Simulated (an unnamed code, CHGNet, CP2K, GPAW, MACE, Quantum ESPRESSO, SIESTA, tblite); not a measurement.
# What went wrong? GPAW on I-4 (COD entry) Al2CdS4, size series (56 atoms)

Program: GPAW 26.7.0, a calculation on a cell of 16 Al, 8 Cd and 32 S, 22.8 Å³ an atom.

The input, run.py:

```python
import numpy as np
from ase.io import read
from gpaw import GPAW, FermiDirac

atoms = read("structure.xyz")
atoms.calc = GPAW(
    mode="lcao",
    basis="dzp",
    h=0.2,
    xc="PBE96",
    kpts={"size": (1, 1, 1), "gamma": True},
    occupations=FermiDirac(0.05),
    maxiter=60,
    symmetry={"point_group": False},
    txt="gpaw.txt",
)
energy = atoms.get_potential_energy(force_consistent=True)
forces = atoms.get_forces()
print(f"energy {energy:.6f} eV")
print("forces (eV/A)")
for i, (a, f) in enumerate(zip(atoms, forces)):
    print(f"{i:4d} {a.symbol:2s} {f[0]:10.5f} {f[1]:10.5f} {f[2]:10.5f}")
print(f"Fermi level {atoms.calc.get_fermi_level():.4f} eV")
for k in range(len(atoms.calc.get_ibz_k_points())):
    for s in range(atoms.calc.get_number_of_spins()):
        e = atoms.calc.get_eigenvalues(kpt=k, spin=s)
        n = np.searchsorted(e, atoms.calc.get_fermi_level())
        print(f"k {k} spin {s} levels about the Fermi level:", np.round(e[max(n - 6, 0):n], 4).tolist(), "|", np.round(e[n:n + 6], 4).tolist())
```

The input, structure.xyz:

```xyz
56
Lattice="11.12800 0.00000 0.00000 0.00000 11.12800 0.00000 0.00000 0.00000 10.32000" Properties=species:S:1:pos:R:3 pbc="T T T"
Al 0.09704 2.78990 2.60931
Al 2.74472 0.00445 7.71926
Al 0.12908 0.07767 10.23610
Al 2.75106 2.84365 5.03998
Cd 2.79279 2.81928 10.26396
Cd 11.12121 11.06702 5.18745
S 1.55247 1.29775 1.29960
S 4.24533 4.30954 1.25894
S 1.37642 4.28383 8.93093
S 4.04603 1.40591 8.97572
[... 42 atom lines left out ...]
S 9.80099 9.51155 6.42048
S 6.95200 7.07407 6.40480
S 9.62694 6.88100 3.71272
S 7.02600 9.70417 3.83264
```

Started as:

```sh
> OMP_NUM_THREADS=1 python run.py > output.txt
```

The log of the run:

```text
ValueError: not enough values to unpack (expected 2, got 1)
NameError: Unknown functional: PBE96.
```

gpaw.txt:

```text
Input parameters:
  mode=LCAO(),
  basis={'default': 'dzp'},
  h=0.2,
  kpts=MonkhorstPack(size=(1, 1, 1), gamma=True),
  maxiter=60,
  occupations=Occupations(name='fermi-dirac', width=0.05, fixmagmom=False),
  symmetry=Symmetry(point_group=False),
  xc=XC(name='PBE96')
timing:  # [seconds]
```

The job ended after 1.1 s (1 thread of Arm Neoverse V2, shared host; peak memory 0.11 GiB).

Banners, paths, timers and routine set-up lines are dropped from the logs unmarked, and long logs keep their key lines alone; longer cuts are marked.

Q: Find the fault and mend it.

An unknown functional: functional PBE96.

The program stopped at the start.

[Also dropped from logs without a mark: logging warnings of Python, and SIESTA's first energy breakdown and zero terms.]

[Logs are printed without paths, hosts, clocks, repeated set-up lines and the standing remarks that a program may print on its own settings, such as how far it seeks lower states.]

[Hosts, paths, dates, database ids (printed as entryN), source tags and the programs' standing remarks are cut or masked in the printed files.]

[This study's Quantum ESPRESSO runs used version 7.5.]
